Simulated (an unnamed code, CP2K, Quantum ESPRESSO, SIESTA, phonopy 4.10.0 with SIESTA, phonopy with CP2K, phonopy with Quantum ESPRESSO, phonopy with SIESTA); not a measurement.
# SiO2 (I-42d): frozen phonons in the unit cell, part 2 of 2

Is this structure of SiO2 (I-42d) stable at the zone centre, and do the programs agree?

Quantum ESPRESSO 7.5; DFT LDA, plane waves, GBRV ultrasoft pseudopotentials (first level; the others are named where they enter).

So far, highest optical zone-centre mode (no LO-TO term) (cm⁻¹): step 5 (force constants by phonopy, Quantum ESPRESSO LDA (own cell)) 1119; step 8 (from forces to phonons, CP2K LDA DZVP-MOLOPT-SR-GTH (own cell)) 1065.

## Step 11: Forces on displaced atoms, SIESTA LDA SZP

File forces.py:

```python
import os
import numpy as np
from ase.io import read, write
from ase.units import Rydberg
from ase.calculators.siesta import Siesta
from ase.calculators.siesta.parameters import Species
from glob import glob

def calculator(label):
    return Siesta(label='siesta', directory=label, command='mpirun -n 4 siesta < PREFIX.fdf > PREFIX.out', xc='PW92', basis_set='SZP',
                  energy_shift=0.002 * Rydberg, mesh_cutoff=800 * Rydberg, spin='non-polarized', pseudo_path=os.path.abspath('pseudo'), symlink_pseudos=True,
                  species=[Species(symbol=e, basis_set='SZP', pseudopotential=e + '.psml') for e in ['Si', 'O']],
                  fdf_arguments={'kgrid.MonkhorstPack': ['6 0 0 0.0', '0 6 0 0.0', '0 0 6 0.0'], 'SCF.DM.Tolerance': 1e-6, 'MaxSCFIterations': 200, 'SCF.MustConverge': True,
                                 'ElectronicTemperature': '0.01 eV', 'SCF.Mixer.Weight': 0.2, 'SCF.Mixer.History': 8, 'Diag.ParallelOverK': True,
                                 'Grid.CellSampling': ['0.5 0.5 0.0', '0.5 0.0 0.5', '0.0 0.5 0.5']})

forces = []
for name in sorted(glob('POSCAR-*')):
    atoms = read(name, format='vasp')
    atoms.calc = calculator(name.replace('POSCAR', 'disp'))
    forces.append(atoms.get_forces())
    print(name, 'energy', round(atoms.get_potential_energy(), 6), 'eV  largest force', round(float(abs(forces[-1]).max()), 5), 'eV/A', flush=True)
np.save('forces.npy', np.array(forces))
```

File POSCAR:

```
Si O 
 1.0000000000000000
    -2.4579098000000008    2.4579097999999973    3.6426894999999986
     2.4579097999999990   -2.4579097999999981    3.6426894999999981
     2.4579097999999995    2.4579097999999973   -3.6426894999999990
 Si  O  
   2   4
Direct
  0.0000000000000000  0.0000000000000000  0.0000000000000000
  0.7499999999999999  0.2500000000000000  0.5000000000000000
  0.9980617999999999  0.6250000000000001  0.8730618000000000
  0.3750000000000001  0.2480618000000000  0.3730618000000001
  0.7519382000000001  0.1250000000000000  0.1269382000000001
  0.8749999999999999  0.0019381999999999  0.6269381999999999
```

File displace.py:

```python
import phonopy
from phonopy.interface.calculator import read_crystal_structure, write_supercells_with_displacements

cell, info = read_crystal_structure('POSCAR', interface_mode='vasp')
ph = phonopy.Phonopy(cell, supercell_matrix=[1, 1, 1], primitive_matrix='P')
ph.generate_displacements(distance=0.02)
write_supercells_with_displacements('vasp', ph.supercell, ph.supercells_with_displacements)
ph.save('phonopy_disp.yaml')
print(len(ph.supercells_with_displacements), 'displaced supercells of', len(ph.supercell), 'atoms')
```

Launch:

```
> python displace.py
> python forces.py
```

Worked out from the results:

```
net force left over, by displaced cell : 3.00e-5, 5.00e-5, 5.00e-5, 7.00e-5, 5.00e-5, 5.00e-5 eV/Å
```

The largest force components lie between 0.12 and 0.68 eV/Å.

## Step 12: Force constants by phonopy, SIESTA LDA SZP

File phonons.py:

```python
import numpy as np
import phonopy

ph = phonopy.load('phonopy_disp.yaml', produce_fc=False, is_nac=False)
f = np.load('forces.npy')
ph.forces = f - f.mean(axis=1, keepdims=True)
ph.produce_force_constants()
ph.symmetrize_force_constants()
ph.run_qpoints([[0, 0, 0]])
print('THz', np.round(ph.qpoints.frequencies[0], 3))
ph.set_irreps([0, 0, 0], degeneracy_tolerance=0.05)
ph.show_irreps()
```

Launch:

```
> python phonons.py
```

Worked out from the results:

- highest optical zone-centre mode (no LO-TO term): 1042 cm⁻¹
- lowest optical zone-centre mode: 141.9 cm⁻¹

No LO-TO term; unit eigenvectors of the mass-weighted matrix. Modes at Γ, with each element's share of the kinetic energy:

```csv
mode,frequency (cm⁻¹),Si %,O %
1,0.0,47,53
2,0.0,47,53
3,0.0,47,53
4,141.9,3,97
5,141.9,3,97
6,324.5,0,100
7,378.1,0,100
8,379.3,30,70
9,409.8,19,81
10,421.1,47,53
11,421.1,47,53
12,775.5,81,19
13,806.9,79,21
14,806.9,79,21
15,1015.5,23,77
16,1037.3,25,75
17,1037.3,25,75
18,1041.8,0,100
```

The highest optical mode goes from 1119 cm⁻¹ in the first level to 1042 cm⁻¹ in the same cell.

## Step 13: The two compared: Quantum ESPRESSO LDA GBRV ultrasoft 45 (own cell) and SIESTA LDA SZP

Modes are paired by rank here, not by symmetry.

Numbers from this step:

```
root-mean-square difference : 36.39 cm⁻¹
largest difference          : 77.1 cm⁻¹
```

The 12 of 15 modes that differ most. Frequencies side by side:

```csv
q (reciprocal lattice),mode,Quantum ESPRESSO LDA GBRV ultrasoft 45 (own cell) (cm⁻¹),SIESTA LDA SZP (cm⁻¹)
0 0 0,6,341.3,324.5
0 0 0,7,357.6,378.1
0 0 0,8,417.2,379.3
0 0 0,9,426,409.9
0 0 0,10,447.8,421.1
0 0 0,11,447.8,421.1
0 0 0,13,785,806.9
0 0 0,14,785,806.9
0 0 0,15,1077,1016
0 0 0,16,1088,1037
0 0 0,17,1088,1037
0 0 0,18,1119,1042
```

The largest difference on the solved modes is 77.1 cm⁻¹, 6.9 % of the first level's highest frequency, between 1119 and 1042 cm⁻¹ as paired by rank.

## Step 14: The ladder

Results are set side by side.

Optical modes at the zone centre, no LO-TO term. Levels:

```csv
level,volume (Å³/atom),highest (cm⁻¹),median (cm⁻¹),lowest optical (cm⁻¹),imaginary modes
Quantum ESPRESSO LDA GBRV ultrasoft 45 (own cell),14.67,1119,447.8,138.7,0
CP2K LDA DZVP-MOLOPT-SR-GTH 1200 (own cell),13.69,1065,446.6,164.2,0
SIESTA LDA SZP,14.67,1042,421.1,141.9,0
```

The highest mode spans 1041.8 to 1118.9 cm⁻¹ over the rows.

## Step 15: What came out

```json
{"space group after relaxation": "I-42d", "highest and lowest optical mode, Quantum ESPRESSO LDA GBRV ultrasoft 45 (own cell)": "1119 and 139 cm⁻¹", "highest and lowest optical mode, CP2K LDA DZVP-MOLOPT-SR-GTH 1200 (own cell)": "1065 and 164 cm⁻¹", "highest and lowest optical mode, SIESTA LDA SZP": "1042 and 142 cm⁻¹", "highest optical zone-centre mode (no LO-TO term) (first level)": "1119 cm⁻¹"}
```

With Quantum ESPRESSO LDA the optical modes of SiO2 at the zone centre run from 139 to 1119 cm⁻¹, so it is stable at Γ. Without the LO-TO term the highest polar mode is the transverse one. In the first level's cell, SIESTA LDA SZP misses Quantum ESPRESSO LDA GBRV ultrasoft 45 by 3.3 % of its highest frequency (root mean square). Each in its own relaxed cell, CP2K LDA DZVP-MOLOPT-SR-GTH 1200 misses Quantum ESPRESSO LDA GBRV ultrasoft 45 by 2.5 % of its highest frequency (root mean square). CP2K LDA DZVP-MOLOPT-SR-GTH 1200 (own cell) and SIESTA LDA SZP stand 2.0 % apart by the same measure. The cell of CP2K LDA DZVP-MOLOPT-SR-GTH 1200 differs by 6.7 % in volume, so its closeness in frequency holds a cancellation. Where modes are paired by rank, a crossing of modes can hide larger changes than these shares show. No row of the table has an imaginary mode at the zone centre; other wavevectors were not solved. No LO-TO term was added to the displaced-cell results, so polar modes near Γ lack their splitting. These are harmonic frequencies at zero temperature: anharmonic shifts and linewidths and thermal expansion are left out.

[Host names and launcher messages were left out of these logs when they were recorded.]

[Logs are printed without paths, hosts, clocks, repeated set-up lines and the standing remarks that a program may print on its own settings, such as how far it seeks lower states.]

[Hosts, paths, dates, database ids (printed as entryN), source tags and the programs' standing remarks are cut or masked in the printed files.]
